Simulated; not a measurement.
Wanted: a large anisotropy of ε∞ with the onset over 2 eV, as computed with an electronic-structure code, PBE, independent particles, without spin-orbit coupling.

Task: Which candidate fits best?
A. BN (P6_3/mmc)
B. SrO (Fm-3m)
C. PbSe (Fm-3m)
D. Ga2O3 (C2/m)
E. ZnO (P6_3mc)

Result: A. BN: onset 4.66 eV, n(1550 nm) = 2.21, ε∞ 4.84/3.02; Ga2O3: onset 2.68 eV, n(1550 nm) = 2.03, ε∞ 4.09/4.17/4.16; PbSe: onset 0.54 eV, n(1550 nm) = 5.05, ε∞ 22.88; ZnO: onset 0.83 eV, n(1550 nm) = 2.49, ε∞ 5.19/5.22; SrO: onset 3.38 eV, n(1550 nm) = 2.00, ε∞ 3.95. Onset means α over 10⁴ cm⁻¹ along the first axis, or the direct gap if that lies higher, at a semilocal gap, which is as a rule too small; an indirect gap lets a real crystal absorb weakly lower down.

Wall times in the study that this comes from, which may hold more runs than are used here (PBE, cutoff 420 eV), on shared hosts:

| run | formula | atoms | k-mesh | dense mesh | hardware | wall time |
| --- | --- | --- | --- | --- | --- | --- |
| SCF and bands | BN | 4 | 10×10×4 | – | 4 threads of Intel Xeon Platinum 8488C (Sapphire Rapids) | 0.51 s |
| SCF and optical response | BN | 4 | 10×10×4 | 12×12×4 | 4 threads of Intel Xeon Platinum 8488C (Sapphire Rapids) | 9 s |
| SCF and bands | Ga2O3 | 10 | 8×8×4 | – | 4 threads of Arm Neoverse V1 | 13 s |
| SCF and optical response | Ga2O3 | 10 | 8×8×4 | 8×8×6 | 4 threads of Arm Neoverse V1 | 2.9 min |
| SCF and bands | PbSe | 2 | 6×6×6 | – | 4 threads of Arm Neoverse V1 | 1.1 s |
| SCF and optical response | PbSe | 2 | 6×6×6 | 10×10×10 | 4 threads of Arm Neoverse V1 | 9 s |
| SCF and bands | ZnO | 4 | 8×8×5 | – | 4 threads of Intel Xeon Platinum 8375C at 2.90GHz (Ice Lake) | 1.2 s |
| SCF and optical response | ZnO | 4 | 8×8×5 | 9×9×5 | 4 threads of Intel Xeon Platinum 8375C at 2.90GHz (Ice Lake) | 20 s |
| SCF and bands | SrO | 2 | 8×8×8 | – | 4 threads of Arm Neoverse V2 | 0.51 s |
| SCF and optical response | SrO | 2 | 8×8×8 | 12×12×12 | 4 threads of Arm Neoverse V2 | 3.2 s |
